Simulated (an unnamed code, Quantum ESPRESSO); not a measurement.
# SnO2 (P4_2/mnm): zone-centre phonons, part 4 of 5

Wanted: the vibrations of SnO2 (P4_2/mnm) at Γ, by two programs.

Quantum ESPRESSO 7.5; DFT LDA, scalar-relativistic, plane waves, PseudoDojo norm-conserving pseudopotentials.

So far, highest mode moved by the LO-TO term (cm⁻¹): step 9 (modes along a direction of q (1 0 0)) 732; step 10 (q direction 0×0×1) 672; step 11 (q direction 1×1×1) 718.

## Step 12: The same in the unnamed code

The same cell goes through another code at the same cutoff. The files are of one family, but the unnamed code's library holds files of its own making for some heavy elements, so those for Sn may differ. Its k mesh is centred on Γ.

This step: DFT LDA, scalar-relativistic, plane waves, norm-conserving pseudopotentials of its library (PseudoDojo's, some remade) (unnamed code).

Contents of input.yaml:

```yaml
crystal:
  lattice:
    - [4.7239990093, 0.0, 0.0]
    - [0.0, 4.7239990093, 0.0]
    - [0.0, 0.0, 3.1953138734]
  atoms:
    - { symbol: Sn, position: [0.5, 0.5, 0.5] }
    - { symbol: Sn, position: [0.0, 0.0, 0.0] }
    - { symbol: O, position: [0.306210975, 0.306210975, 0.0] }
    - { symbol: O, position: [0.8062109749, 0.193789025, 0.5] }
    - { symbol: O, position: [0.193789025, 0.806210975, 0.5] }
    - { symbol: O, position: [0.6937890251, 0.6937890251, 0.0] }
kpoints:
  mp_grid: { grid: [4, 4, 8] }
hamiltonian:
  xc: lda
  pseudopotentials: { kind: nc, accuracy: standard }
scf:
  occupations: { method: fixed }
output:
  eigenvalues: true
basis:
  ecutwfc: 1142.878
phonons:
  method: dfpt
  dielectric: true
  rigid_motions: translations
  raman: true
```

Run with:

```sh
dft run input.yaml --threads 4 --pin off --max-ram 16384MiB --backend cpu --events-out ev --progress --plain --runs-dir out
```

Output:

```text
Warning: basis.ecutwfc = 1142.878 eV is below the records' recommended 1142.878222 eV, and the density's cutoff is lower with it unless basis.ecutrho_ratio is high enough to keep the records' density cutoff: compare with a run at a higher cutoff
Engine: dft, x86_64-unknown-linux-gnu
Pseudopotentials: kind: nc
Pseudopotential: Sn, nc, valence charge 14, recommended cutoff 979.609905 eV (normal), Sn.nc.paw (PseudoDojo's, or run here from an input of PseudoDojo's; its table is named by hamiltonian.pseudopotentials.accuracy)
Pseudopotential: O, nc, valence charge 6, recommended cutoff 1142.878222 eV (normal), O.nc.paw (PseudoDojo's, or run here from an input of PseudoDojo's; its table is named by hamiltonian.pseudopotentials.accuracy)
Functional definition: SPW92
  exchange = slater_x
  correlation = pw_c
Crystal: 6 atoms, lattice volume = 71.307 Å³
Basis set: ecut = 1142.878 eV, 6257 PW (Γ), exchange–correlation on 108×108×72 points (8 copies of the dense FFT grid, shifted against one another)
Bands: 32, of which v1, the nominal top of the filled ones, is band 26 counted from 1 (25 counted from 0)
Symmetry: 16 space group operations
k-points: 68 of 128 (irreducible under 1 space group operation, time reversal used)
Non-local potential: Sn, projectors of the file, l = 0: 2, l = 1: 2, l = 2: 2
Non-local potential: O, projectors of the file, l = 0: 2, l = 1: 2, l = 2: 1
Initial density: superposition of atomic densities (chi_scale 0.1, normalization cell, long waves kept (reshape's long-wave potential 0.00 eV rms))
Initial wavefunctions: pseudopotential atomic-orbital guess
Functional: x = slater, c = lda
SCF iter   1: F=—  HF=-6075.926408 eV  |F-HF|=—  |Δ(HF+E_count)|=         —  Δρ=8.34e-2  dr2=3.35e0  ethr=3.10e-3  ⟨swp⟩=5.2  Hψ=8258  notcnv=0  defer=272
preconditioner: auto → Resta (q_TF=auto, 2.588 Å⁻¹)  ε∞=3.5  [insulator: Δε(μ)=1.681 eV  Ē_g=20.009 eV  n_scr=18 (ndim 8)  ℏωp=31.7 eV  f_vac=0.000  ε∞_Penn≈3.5]
SCF iter   2: F=—  HF=-6074.927793 eV  |F-HF|=—  |Δ(HF+E_count)|=   9.99e-1  Δρ=3.76e-2  dr2=4.66e-1  ethr=3.10e-3  ⟨swp⟩=2.5  Hψ=4256  notcnv=0  defer=272
SCF iter   3: F=—  HF=-6074.799174 eV  |F-HF|=—  |Δ(HF+E_count)|=   1.29e-1  Δρ=1.12e-2  dr2=6.74e-2  ethr=8.95e-4  ⟨swp⟩=2.5  Hψ=3611  notcnv=0  defer=272
SCF iter   4: F=—  HF=-6074.786083 eV  |F-HF|=—  |Δ(HF+E_count)|=   1.31e-2  Δρ=2.57e-3  dr2=2.66e-3  ethr=1.30e-4  ⟨swp⟩=2.3  Hψ=3084  notcnv=0  defer=272
SCF iter   5: F=—  HF=-6074.786243 eV  |F-HF|=—  |Δ(HF+E_count)|=   1.60e-4  Δρ=3.99e-4  dr2=6.30e-5  ethr=5.12e-6  ⟨swp⟩=2.6  Hψ=3490  notcnv=0  defer=272
SCF iter   6: F=—  HF=-6074.786262 eV  |F-HF|=—  |Δ(HF+E_count)|=   1.86e-5  Δρ=5.47e-5  dr2=1.10e-6  ethr=1.21e-7  ⟨swp⟩=2.4  Hψ=3666  notcnv=0  defer=272
SCF iter   7: F=—  HF=-6074.786485 eV  |F-HF|=—  |Δ(HF+E_count)|=   2.23e-4  Δρ=6.47e-6  dr2=2.33e-8  ethr=2.11e-9  ⟨swp⟩=2.4  Hψ=3564  notcnv=0  defer=124
SCF iter   8: F=—  HF=-6074.786485 eV  |F-HF|=—  |Δ(HF+E_count)|=  8.00e-10  Δρ=1.33e-6  dr2=1.23e-9  ethr=4.48e-11  ⟨swp⟩=2.2  Hψ=3859  notcnv=0  defer=124
SCF iter   9: F=-6074.786485 eV  HF=-6074.786485 eV  |F-HF|=9.09e-13  |Δ(HF+E_count)|=  7.19e-11  Δρ=3.11e-7  dr2=4.10e-11  ethr=1.00e-12  ⟨swp⟩=15.4  Hψ=16934  notcnv=0
SCF 1 converged in 9 iterations: F = -6074.786485 eV  dr2 = 4.10e-11
DFPT response loops at Γ: preconditioner auto → Resta (q_TF=auto, 2.588 Å⁻¹)  ε∞=7.3 (no band partly filled); β = 1.00, the filter's whole step (`scf.mixing.beta` (0.50) is not read by the response loops at its default; to damp them type it under 1.00, their step now; it binds the ground state too); Broyden in place of MSR1
── the response to a field inside a basis, on 8×8×12 k-points: an SCF that follows is theirs, and a resumed run solves both again ──
Bands: 27, of which v1, the nominal top of the filled ones, is band 26 counted from 1 (25 counted from 0)
k-points: 60
Initial density: handed on by an earlier stage of this run
Initial wavefunctions: pseudopotential atomic-orbital guess (no wavefunctions were taken with the density)
Eigensolver: Dense (60 Hₖ)
SCF iter   1: F=—  HF=-6074.725870 eV  |F-HF|=—  |Δ(HF+E_count)|=         —  Δρ=4.67e-4  dr2=1.43e-5  ethr=1.00e-1
preconditioner: auto → Resta (q_TF=auto, 2.588 Å⁻¹)  ε∞=4.8  [insulator: Δε(μ)=1.252 eV  Ē_g=16.198 eV  n_scr=18 (ndim 8)  ℏωp=31.7 eV  f_vac=0.017  ε∞_Penn≈4.8]
SCF iter   2: F=—  HF=-6074.725876 eV  |F-HF|=—  |Δ(HF+E_count)|=   6.48e-6  Δρ=2.36e-4  dr2=3.81e-6  ethr=2.75e-8
SCF iter   3: F=—  HF=-6074.725879 eV  |F-HF|=—  |Δ(HF+E_count)|=   2.84e-6  Δρ=1.47e-5  dr2=6.33e-8  ethr=7.32e-9
SCF iter   4: F=—  HF=-6074.725879 eV  |F-HF|=—  |Δ(HF+E_count)|=   4.42e-9  Δρ=4.07e-6  dr2=9.08e-9  ethr=1.22e-10
SCF iter   5: F=—  HF=-6074.725879 eV  |F-HF|=—  |Δ(HF+E_count)|=   1.07e-9  Δρ=1.19e-6  dr2=8.74e-10  ethr=1.75e-11
SCF iter   6: F=-6074.725879 eV  HF=-6074.725879 eV  |F-HF|=7.28e-12  |Δ(HF+E_count)|=  4.91e-11  Δρ=1.49e-7  dr2=2.83e-11  ethr=1.68e-12
SCF 1 converged in 6 iterations: F = -6074.725879 eV  dr2 = 2.83e-11
DFPT response loops at Γ: preconditioner auto → Resta (q_TF=auto, 2.588 Å⁻¹)  ε∞=6.9 (no band partly filled); β = 1.00, the filter's whole step (`scf.mixing.beta` (0.50) is not read by the response loops at its default; to damp them type it under 1.00, their step now; it binds the ground state too); Broyden in place of MSR1
DFPT response loops at Γ: mixed as the last ones told, above
WARN: field response: ε∞ stands inside a basis, on 8×8×12 points; the force constants stand on the 4×4×8 k-mesh, whose period is 9.79 times the interband length at k = (0.0000, 0.0000, 0.0000), direct gap 1.125 eV, under 14: take them and everything formed from them as unconverged, and compare with a denser kpoints.mp_grid
SCF converged after 9 iterations
Free energy (F): -6074.786485 eV
Harris-Foulkes:  -6074.786485 eV  (|F-HF|=9.09e-13)
Internal energy: -6074.786485 eV  (E = F + TS)
E sigma→0 (E₀):  -6074.786485 eV
Fermi energy:    9.475918 eV
--- Per-component energies (eV) ---
  E_band       = -115.851071
  E_kinetic    = 3802.319614
  E_local      = -3844.827059  (includes V_loc(G=0)·N_el)
  E_nonlocal   = -1533.086043
  E_hartree    = 1329.738455
  E_xc         = -1637.858915
  E_vxc        = -1199.734499  (∫ρ·V_xc dr)
  E_ewald      = -4191.072537
  E_smearing   = -0.000000  (= −TS)
  E_closure    = -0.000000  (closes the sum)
  Σ components = -6074.786485   (vs F -6074.786485, Δ=0.00e0)
--- Band table (eV; the first three rows and the last of 68) ---
  k-point 0: bands = [... 22 lower, 8.1757, 8.7062, 8.7062, 9.4759, 10.6012, 15.3524, 15.5780, 15.5780, ... 2 higher]
  k-point 1: bands = [... 22 lower, 7.5973, 8.7318, 8.7318, 9.3425, 11.5637, 15.6774, 16.2324, 16.2324, ... 2 higher]
  k-point 2: bands = [... 22 lower, 6.9240, 8.6224, 8.6224, 8.9643, 13.1499, 16.1612, 17.6670, 17.6670, ... 2 higher]
  k-point 67: bands = [... 22 lower, 8.5020, 8.5020, 8.6505, 8.6505, 14.1493, 14.1493, 18.1802, 18.1802, ... 2 higher]
--- Phonons (Γ-DFPT): 4 representative perturbations + reference, on 68 of 128 k-points (Σ response iterations 12) ---
  k mesh reduced under 1 symmetry operation, with k and −k counted as one. Each operation leaves every solved perturbation unchanged. A smaller set is not considered because the run solves the response to a homogeneous field
  ASR residual: 4.363e-5 → 0.000e0 eV/Å²; symmetrization residual: 8.362e-6 eV/Å²
  ASR residual per site (eV/Å²): 4.36e-5 4.36e-5 3.41e-5 3.41e-5 3.41e-5 3.41e-5
  Γ frequencies (cm⁻¹): 0.00 0.00 0.00 101.41 146.37 222.69 222.69 280.58 280.58 347.08 463.39 468.95 468.95 562.84 598.66 598.66 628.89 755.92
  ε∞ (high-frequency dielectric tensor):
        4.456674     0.000000     0.000000
        0.000000     4.456674     0.000000
        0.000000     0.000000     4.792873
  ε⁰ (static dielectric tensor: ions relaxed, cell fixed):
       13.088522     0.000000     0.000000
        0.000000    13.088522     0.000000
        0.000000     0.000000    10.078167
  ε⁰ − ε∞ (ionic part):
        8.631848     0.000000     0.000000
        0.000000     8.631848     0.000000
        0.000000     0.000000     5.285294
  softest optical mode at Γ: 101.41 cm⁻¹; the repairs (sum rule, projections) moved no ω² at Γ by more than (1.77 cm⁻¹)²
  Born effective charges Z* (e; rows j = field, columns β = displacement):
    site 0:
         4.13694   -0.46314    0.00000
        -0.46314    4.13694    0.00000
         0.00000    0.00000    4.55258
    site 1:
         4.13694    0.46314    0.00000
         0.46314    4.13694    0.00000
         0.00000    0.00000    4.55258
    site 2:
        -2.06847   -0.73611    0.00000
        -0.73611   -2.06847    0.00000
         0.00000    0.00000   -2.27629
    site 3:
        -2.06847    0.73611    0.00000
         0.73611   -2.06847    0.00000
         0.00000    0.00000   -2.27629
    site 4:
        -2.06847    0.73611    0.00000
         0.73611   -2.06847    0.00000
         0.00000    0.00000   -2.27629
    site 5:
        -2.06847   -0.73611    0.00000
        -0.73611   -2.06847    0.00000
         0.00000    0.00000   -2.27629
  Z* charge neutrality: 6.610e-3 e pre-enforcement
  solved inside a basis spanned on kpoints, on 8×8×12 k-points transformed towards the longest dipole: ε∞ is read to err by 2.1e-2, Z* by 5.5e-2 e (field_mesh: kpoints solves on kpoints); Z* is corrected for what the basis lacks
  Raman tensors (in the event stream and the table raman_tensors.tsv): an entry may err by 3.9e-3 Å², one of the second-order susceptibility by 9.6e-19 pm/V (basis, points and sum rule); their sum over the sites missed zero by 8.882e-16 Å² ahead of its enforcement
  optical modes at Γ without the LO–TO term, one row a degenerate level:
      ω (cm⁻¹)  modes    IR ((D/Å)²/amu)  static Raman (Å⁴/amu)  depolarisation
        101.41      1             0.0000                 0.0259           0.750
        146.37      1             0.0000                 0.0000               —
        222.69      2            19.5347                 0.0000               —
        280.58      2             4.5404                 0.0000               —
        347.08      1             0.0000                 0.0000               —
        463.39      1            37.9431                 0.0000               —
        468.95      2             0.0000                 2.1368           0.750
        562.84      1             0.0000                 0.0000               —
        598.66      2            45.0049                 0.0000               —
        628.89      1             0.0000                49.0322           0.021
        755.92      1             0.0000                14.2150           0.750
  optical modes at Γ + LO–TO along q̂ = [1.0000, 0.0000, 0.0000]:
      ω (cm⁻¹)  modes    IR ((D/Å)²/amu)  static Raman (Å⁴/amu)  depolarisation
        101.41      1             0.0000                 0.0259           0.750
        146.37      1             0.0000                 0.0000               —
        222.69      1             9.7674                 0.0000               —
        264.27      1             0.4203                 0.0000               —
        280.58      1             2.2702                 0.0000               —
        330.20      1             3.9654                 0.0000               —
        347.08      1             0.0000                 0.0000               —
        463.39      1            37.9431                 0.0000               —
        468.95      2             0.0000                 2.1368           0.750
        562.84      1             0.0000                 0.0000               —
        598.66      1            22.5024                 0.0000               —
        628.89      1             0.0000                49.0322           0.021
        734.61      1            30.1543                 0.0000               —
        755.92      1             0.0000                14.2150           0.750
  optical modes at Γ + LO–TO along q̂ = [0.0000, 1.0000, 0.0000]:
      ω (cm⁻¹)  modes    IR ((D/Å)²/amu)  static Raman (Å⁴/amu)  depolarisation
        101.41      1             0.0000                 0.0259           0.750
        146.37      1             0.0000                 0.0000               —
        222.69      1             9.7674                 0.0000               —
        264.27      1             0.4203                 0.0000               —
        280.58      1             2.2702                 0.0000               —
        330.20      1             3.9654                 0.0000               —
        347.08      1             0.0000                 0.0000               —
        463.39      1            37.9431                 0.0000               —
        468.95      2             0.0000                 2.1368           0.750
        562.84      1             0.0000                 0.0000               —
        598.66      1            22.5024                 0.0000               —
        628.89      1             0.0000                49.0322           0.021
        734.61      1            30.1543                 0.0000               —
        755.92      1             0.0000                14.2150           0.750
  optical modes at Γ + LO–TO along q̂ = [0.0000, 0.0000, 1.0000]:
      ω (cm⁻¹)  modes    IR ((D/Å)²/amu)  static Raman (Å⁴/amu)  depolarisation
        101.41      1             0.0000                 0.0259           0.750
        146.37      1             0.0000                 0.0000               —
        222.69      2            19.5347                 0.0000               —
        280.58      2             4.5404                 0.0000               —
        347.08      1             0.0000                 0.0000               —
        468.95      2             0.0000                 2.1368           0.750
        562.84      1             0.0000                 0.0000               —
        598.66      2            45.0049                 0.0000               —
        628.89      1             0.0000                49.0322           0.021
        671.95      1            37.9431                 0.0000               —
        755.92      1             0.0000                14.2150           0.750
```

It took 4.5 min on 4 threads of Intel Xeon 6975P-C (Granite Rapids), shared host; peak memory 3.3 GiB.

Read from the output:

| Quantity | Value |
| --- | --- |
| sum-rule residual before enforcement | 4.36e-5 eV/Å² |
| miss of the charge sum rule | 0.006610 e |
| estimated error of the dielectric tensor | 0.02101 |
| estimated error of the Born charges | 0.05457 e |
| lowest optical zone-centre mode | 101.4 cm⁻¹ |
| mean high-frequency dielectric constant | 4.569 |
| largest Born charge in size (third of the trace) | 4.275 e |
| mean static dielectric constant | 12.09 |
| highest mode moved by the LO-TO term | 734.6 cm⁻¹ |

Transverse modes. Lines of the infrared spectrum (strongest = 100):

```tsv
position (cm⁻¹)	label	IR intensity ((D/Å)²/amu), degenerate modes summed, relative
101	B1g	0.0
146	B1u	0.0
223	Eu	43
281	Eu	10
347	A2g	0.0
463	A2u	84
469	Eg	0.0
563	B1u	0.0
599	Eu	100
629	A1g	0.0
756	B2g	0.0
```

Activity x (w_L - w)^4 (n + 1)/w, 532 nm, 300 K. Raman lines, with heights relative to the strongest:

```tsv
position (cm⁻¹)	label	Stokes intensity, strongest 100
101	B1g	0.9
146	B1u	0.0
223	Eu	0.0
281	Eu	0.0
347	A2g	0.0
463	A2u	0.0
469	Eg	6.4
563	B1u	0.0
599	Eu	0.0
629	A1g	100
756	B2g	23
```

The log warns that the force constants on this k mesh are to be taken as unconverged.

## Step 13: The two compared: QE PseudoDojo and the unnamed code, library NC

Numbers from this step:

```
root-mean-square difference : 0.09 cm⁻¹
largest difference          : 0.31 cm⁻¹
```

The 12 of 15 modes that differ most. Frequencies side by side:

```tsv
q (reciprocal lattice)	mode	QE PseudoDojo (cm⁻¹)	unnamed code, library NC (cm⁻¹)
0 0 0	4	101.7	101.4
0 0 0	5	146.4	146.4
0 0 0	6	222.7	222.7
0 0 0	7	222.7	222.7
0 0 0	8	280.6	280.6
0 0 0	9	280.6	280.6
0 0 0	10	347.2	347.1
0 0 0	12	468.9	468.9
0 0 0	13	468.9	468.9
0 0 0	14	562.7	562.8
0 0 0	15	598.6	598.7
0 0 0	18	755.9	755.9
```

The two runs side by side. Further quantities:

```tsv
quantity	QE PseudoDojo	unnamed code, library NC
mean ε∞	4.637	4.569
largest Born charge in size (e; the first before, the second after the charge sum rule)	4.274	4.275
summed IR intensity ((D/Å)²/amu)	107.2	107
```

At the zone centre the largest difference (acoustic modes at Γ apart) is 0.04 % of the highest mode.

(Part 4 of 5 ends here.)

[Host names and launcher messages were left out of these logs when they were recorded.]

[Logs are printed without paths, hosts, clocks, repeated set-up lines and the standing remarks that a program may print on its own settings, such as how far it seeks lower states.]

[Hosts, paths, dates, database ids (printed as entryN), source tags and the programs' standing remarks are cut or masked in the printed files.]
